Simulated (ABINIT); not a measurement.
**A GW chain in ABINIT: RbH (Fm-3m)**

Aim: the G0W0 gap of RbH (Fm-3m) on LDA, step by step.

Method: LDA and many-body steps on it, plane waves, in ABINIT 10.8.3.

Report form: the programs' logs are mostly left out.

The database entry behind the starting cell differs from later determinations by our own check (0.1 to 0.3 % short, probably kX units), so it need not match the best structure at ambient conditions.

## Step 1: Starting point

It takes space group Fm-3m (No. 225, cubic). Conventional cell: a = 6.037 Å, b = 6.037 Å, c = 6.037 Å, α = 90.00°, β = 90.00°, γ = 90.00°. Nearest to Rb lie 6 H at 3.02 Å. Nearest to H lie 6 Rb at 3.02 Å. Farther neighbours are not listed.

The cell and positions come from the Crystallography Open Database and are kept as given unless a step says otherwise.

## Step 2: Ground state

This step: ABINIT 10.8.3; DFT, LDA, plane waves, norm-conserving pseudopotentials.

The ground-state density comes first.

File run.abi:

```
acell 3*1.0 Angstrom
rprim 
  -0.000000000000 3.018500000000 3.018500000000
  3.018500000000 -0.000000000000 3.018500000000
  3.018500000000 3.018500000000 0.000000000000
ntypat 2
znucl 37 1
natom 2
typat 1 2
xred 
  0.000000000000 0.000000000000 0.000000000000
  0.500000000000 0.500000000000 0.500000000000
pp_dirpath "pseudos"
pseudos "Rb.upf, H.upf"
ecut 31
ngkpt 6 6 6
nshiftk 1
shiftk 0 0 0
kptopt 1
chksymbreak 0
nband 10
occopt 1
tolvrs 1e-10
nstep 60
prtwf 0
optforces 0
optstress 0
indata_prefix "in"
outdata_prefix "out"
tmpdata_prefix "tmp"
```

The run is started by

```
> OMP_NUM_THREADS=1 mpirun -n 4 abinit run.abi > log
```

It took 5.2 s on 4 MPI ranks of Intel Xeon Platinum 8488C (Sapphire Rapids), shared host; peak memory 0.35 GiB.

Numbers from this step:

| Item | Value |
| --- | --- |
| total energy | -753.6423 eV |
| gap | 2.536 eV |
| k of the valence top | 0.5, 0, 0 |
| k of the conduction bottom | 0.5, 0, 0 |
| least direct gap | 2.536 eV |

The gap is direct, at (0.500, 0.000, 0.000).

## Step 3: Bands along the symmetry lines

Levels along a band path, at the cheap level, show where the edges lie and whether the meshes to come will hold them.

File run.abi:

```
acell 3*1.0 Angstrom
rprim 
  -0.000000000000 3.018500000000 3.018500000000
  3.018500000000 -0.000000000000 3.018500000000
  3.018500000000 3.018500000000 0.000000000000
ntypat 2
znucl 37 1
natom 2
typat 1 2
xred 
  0.000000000000 0.000000000000 0.000000000000
  0.500000000000 0.500000000000 0.500000000000
pp_dirpath "pseudos"
pseudos "Rb.upf, H.upf"
ecut 31
iscf -2
irdden 1
kptopt 0
nkpt 50
kpt 
  0.00000000 0.00000000 0.00000000
  0.06250000 0.00000000 0.06250000
  0.12500000 0.00000000 0.12500000
  0.18750000 0.00000000 0.18750000
  0.25000000 0.00000000 0.25000000
  0.31250000 0.00000000 0.31250000
  0.37500000 0.00000000 0.37500000
  0.43750000 0.00000000 0.43750000
  0.50000000 0.00000000 0.50000000
  0.51562500 0.03125000 0.51562500
  0.53125000 0.06250000 0.53125000
  0.54687500 0.09375000 0.54687500
  0.56250000 0.12500000 0.56250000
  0.57812500 0.15625000 0.57812500
  0.59375000 0.18750000 0.59375000
  0.60937500 0.21875000 0.60937500
  0.62500000 0.25000000 0.62500000
  0.37500000 0.37500000 0.75000000
  0.32812500 0.32812500 0.65625000
  0.28125000 0.28125000 0.56250000
  0.23437500 0.23437500 0.46875000
  0.18750000 0.18750000 0.37500000
  0.14062500 0.14062500 0.28125000
  0.09375000 0.09375000 0.18750000
  0.04687500 0.04687500 0.09375000
  0.00000000 0.00000000 0.00000000
  0.06250000 0.06250000 0.06250000
  0.12500000 0.12500000 0.12500000
  0.18750000 0.18750000 0.18750000
  0.25000000 0.25000000 0.25000000
  0.31250000 0.31250000 0.31250000
  0.37500000 0.37500000 0.37500000
  0.43750000 0.43750000 0.43750000
  0.50000000 0.50000000 0.50000000
  0.50000000 0.46875000 0.53125000
  0.50000000 0.43750000 0.56250000
  0.50000000 0.40625000 0.59375000
  0.50000000 0.37500000 0.62500000
  0.50000000 0.34375000 0.65625000
  0.50000000 0.31250000 0.68750000
  0.50000000 0.28125000 0.71875000
  0.50000000 0.25000000 0.75000000
  0.50000000 0.21875000 0.71875000
  0.50000000 0.18750000 0.68750000
  0.50000000 0.15625000 0.65625000
  0.50000000 0.12500000 0.62500000
  0.50000000 0.09375000 0.59375000
  0.50000000 0.06250000 0.56250000
  0.50000000 0.03125000 0.53125000
  0.50000000 0.00000000 0.50000000
istwfk *1
nband 12
nbdbuf 2
tolwfr 1e-08
nstep 40
prtwf 0
prtvol 0
indata_prefix "in"
outdata_prefix "out"
tmpdata_prefix "tmp"
```

The job ended after 8.6 s (4 MPI ranks; peak memory 0.32 GiB).

Numbers from this step:

| Quantity | Value |
| --- | --- |
| gap | 2.536 eV |
| k of the valence top | 0.5, 0.5, 0.5 |
| k of the conduction bottom | 0.5, 0.5, 0.5 |
| least direct gap | 2.536 eV |

The gap is 2.536 eV, as in the run before at this level.

The electronic bands at the labelled points (eV, zero at the top of the highest filled band; v1 is the highest filled band, c1 the lowest empty one):

```tsv
point	v4	v3	v2	v1	c1	c2	c3	c4
Γ	-10.02	-10.02	-10.02	-2.00	6.54	6.59	6.59	6.59
halfway	-10.28	-10.11	-10.11	-1.10	4.71	5.09	7.18	7.18
X	-10.47	-10.19	-10.19	-0.77	4.23	5.07	8.66	8.66
halfway	-10.45	-10.23	-10.18	-0.67	4.26	4.99	7.70	8.05
U	-10.39	-10.31	-10.15	-0.45	4.08	4.83	7.29	7.49
jump to K	-10.39	-10.31	-10.15	-0.45	4.08	4.83	7.29	7.49
halfway	-10.33	-10.14	-10.05	-0.87	4.24	5.07	6.80	7.49
Γ	-10.02	-10.02	-10.02	-2.00	6.54	6.59	6.59	6.59
halfway	-10.29	-10.05	-10.05	-1.16	4.32	6.56	6.56	6.70
L	-10.54	-10.08	-10.08	0.00	2.54	6.02	6.02	7.68
halfway	-10.46	-10.21	-10.12	-0.21	3.31	5.10	6.48	8.80
W	-10.33	-10.33	-10.21	-0.41	4.60	4.60	5.89	9.75
halfway	-10.43	-10.23	-10.20	-0.60	4.33	4.92	6.77	8.99
X	-10.47	-10.19	-10.19	-0.77	4.23	5.07	8.66	8.66
```

## Step 4: Empty states on the mesh, 4×4×4 mesh, 40 bands

The sums over transitions need many empty states on a uniform mesh; this step solves for them.

File run.abi:

```
acell 3*1.0 Angstrom
rprim 
  -0.000000000000 3.018500000000 3.018500000000
  3.018500000000 -0.000000000000 3.018500000000
  3.018500000000 3.018500000000 0.000000000000
ntypat 2
znucl 37 1
natom 2
typat 1 2
xred 
  0.000000000000 0.000000000000 0.000000000000
  0.500000000000 0.500000000000 0.500000000000
pp_dirpath "pseudos"
pseudos "Rb.upf, H.upf"
ecut 31
ngkpt 4 4 4
nshiftk 1
shiftk 0 0 0
kptopt 1
chksymbreak 0
iscf -2
irdden 1
istwfk *1
nband 40
nbdbuf 4
tolwfr 1e-09
nstep 60
prtvol 0
indata_prefix "in"
outdata_prefix "out"
tmpdata_prefix "tmp"
```

It took 5.9 s on 4 MPI ranks; peak memory 0.31 GiB.

This step gave:

```yaml
gap: 2.536 eV
k_of_the_valence_top: 0.5, 0, 0
k_of_the_conduction_bottom: 0.5, 0, 0
least_direct_gap: 2.536 eV
k_points_computed: 8
lowest_point_of_the_top_converged_band_above_the_valence_top: 33.56 eV
```

On this mesh the gap is 2.536 eV.

## Step 5: Screening, 4×4×4 mesh, 36 bands, screening to 87.1 eV

The RPA dielectric matrix is built and inverted for each q.

This step: RPA screening on LDA, plane waves, norm-conserving pseudopotentials.

Changes to run.abi since step 4:

```diff
@@ -20,10 +20,11 @@
 chksymbreak 0
-iscf -2
-irdden 1
 istwfk *1
-nband 40
-nbdbuf 4
-tolwfr 1e-09
-nstep 60
-prtvol 0
+occopt 1
+irdwfk 1
+optdriver 3
+nband 36
+ecuteps 3.2
+inclvkb 2
+awtr 1
+symchi 1
 indata_prefix "in"
```

It took 4.4 s on 4 MPI ranks; peak memory 0.5 GiB; 17 s of CPU time.

This step gave:

```yaml
eps_infinity_with_local_fields_on_this_mesh_along_the_program_s_q_direction: 2.898
the_same_without_local_fields: 3.317
plasma_frequency: 15.83 eV
plane_waves_in_the_screening_matrix: 113
```

Local fields lower ε∞ by 13 %.

## Step 6: Self-energy, 4×4×4 mesh, 36 bands, screening to 87.1 eV

The self-energy is evaluated for the states that the input lists, and the levels follow from it, in one-shot runs by the linearised quasiparticle equation.

This step: G0W0 on LDA, plane waves, norm-conserving pseudopotentials.

Changes to run.abi since step 5:

```diff
@@ -23,8 +23,17 @@
 irdwfk 1
-optdriver 3
+optdriver 4
 nband 36
+gwcalctyp 0
+ecutsigx 31
+symsigma 1
+nkptgw 2
+kptgw 
+  0.5000000000 0.0000000000 0.0000000000
+  0.0000000000 0.0000000000 0.0000000000
+bdgw 
+  3 8
+  2 9
 ecuteps 3.2
-inclvkb 2
-awtr 1
-symchi 1
+irdscr 1
+ppmodel 1
 indata_prefix "in"
```

Run time: 3.5 s. Hardware: 4 MPI ranks; peak memory 0.52 GiB; 13 s of CPU time.

This step gave:

| Quantity | Value |
| --- | --- |
| G0W0 gap on the points computed | 4.939 eV |
| starting gap on the mesh | 2.536 eV |
| k of the valence top | 0.5, 0, 0 |
| k of the conduction bottom | 0.5, 0, 0 |
| Z at the valence top | 0.783 |
| Z at the conduction bottom | 0.838 |
| least direct G0W0 gap on the computed points | 4.939 eV |

The gap on the mesh goes from 2.54 eV to 4.94 eV, a correction of +2.40 eV.

Limits: finite bands, cutoff and mesh; no spin-orbit coupling. v1 is the top filled band, c1 the lowest empty one. Levels before and after the correction, in eV, zero at the valence-band top of each column:

```tsv
	conduction bottom	valence top
Kohn-Sham	2.54	0.00
G0W0	4.94	0.00
```

```tsv
	level	energy (eV)
Kohn-Sham	(0.5 0 0) v3-v2	-10.079
Kohn-Sham	(0.5 0 0) v1	0.000
Kohn-Sham	(0.5 0 0) c1	2.536
Kohn-Sham	(0.5 0 0) c2-c3	6.023
G0W0	(0.5 0 0) v3-v2	-10.792
G0W0	(0.5 0 0) v1	0.000
G0W0	(0.5 0 0) c1	4.939
G0W0	(0.5 0 0) c2-c3	8.965
```

## Step 7: Where the time went

Times are wall times on 4 MPI ranks of Intel Xeon Platinum 8488C (Sapphire Rapids), shared host, good to a factor of about two.

```tsv
step	time	share	memory (GiB)
ground state	5.2 s	19 %	0.35
bands along the symmetry lines	8.6 s	31 %	0.32
empty states on the mesh	5.9 s	21 %	0.31
screening	4.4 s	16 %	0.5
self-energy	3.5 s	13 %	0.52
```

## Step 8: Results

* LDA gap: 2.54 eV, direct
* G0W0 gap on the mesh: 4.94 eV
* GW settings: 4×4×4 mesh, 36 bands, screening to 87.1 eV, Godby-Needs plasmon pole
* known limits: not at the basis limit; no spin-orbit coupling

In words: G0W0 moves the gap on the mesh from 2.54 eV to 4.94 eV (+2.40 eV), with Z of 0.78 and 0.84 at the edges. Local fields lower the RPA ε∞ on this mesh from 3.32 to 2.90. Only 2 of the mesh's irreducible points were corrected, so a valley elsewhere could overtake. Bands and cutoff are finite, so the gap is not at the basis limit. The miss can reach some tenths of an eV and take either sign; the mesh is an error of its own. In the G0W0 run levels were corrected at 2 k points alone, so a gap called «on the mesh» is the least over those, and an edge elsewhere would be missed. The many-body steps are scalar-relativistic: spin-orbit coupling is not in them.

[Paths, hosts, dates, memory and timing lines, banners, echoed tables and standing remarks are left out of the program output.]

[Logs are printed without paths, hosts, clocks, repeated set-up lines and the standing remarks that a program may print on its own settings, such as how far it seeks lower states.]

[Runs of the session that timed out or met a known fault of the program may be left out.]

[Hosts, paths, dates, database ids (printed as entryN), source tags and the programs' standing remarks are cut or masked in the printed files.]

[G0W0 gaps are taken among the corrected bands and points alone; a level outside them can change the order at an edge.]

[Where the unnamed code stands beside ABINIT at settings called matched, ABINIT's density can come from a denser mesh and the files from another edition; pairs whose starting gaps differed by over 0.03 eV were left out, so agreement reads better than it is.]
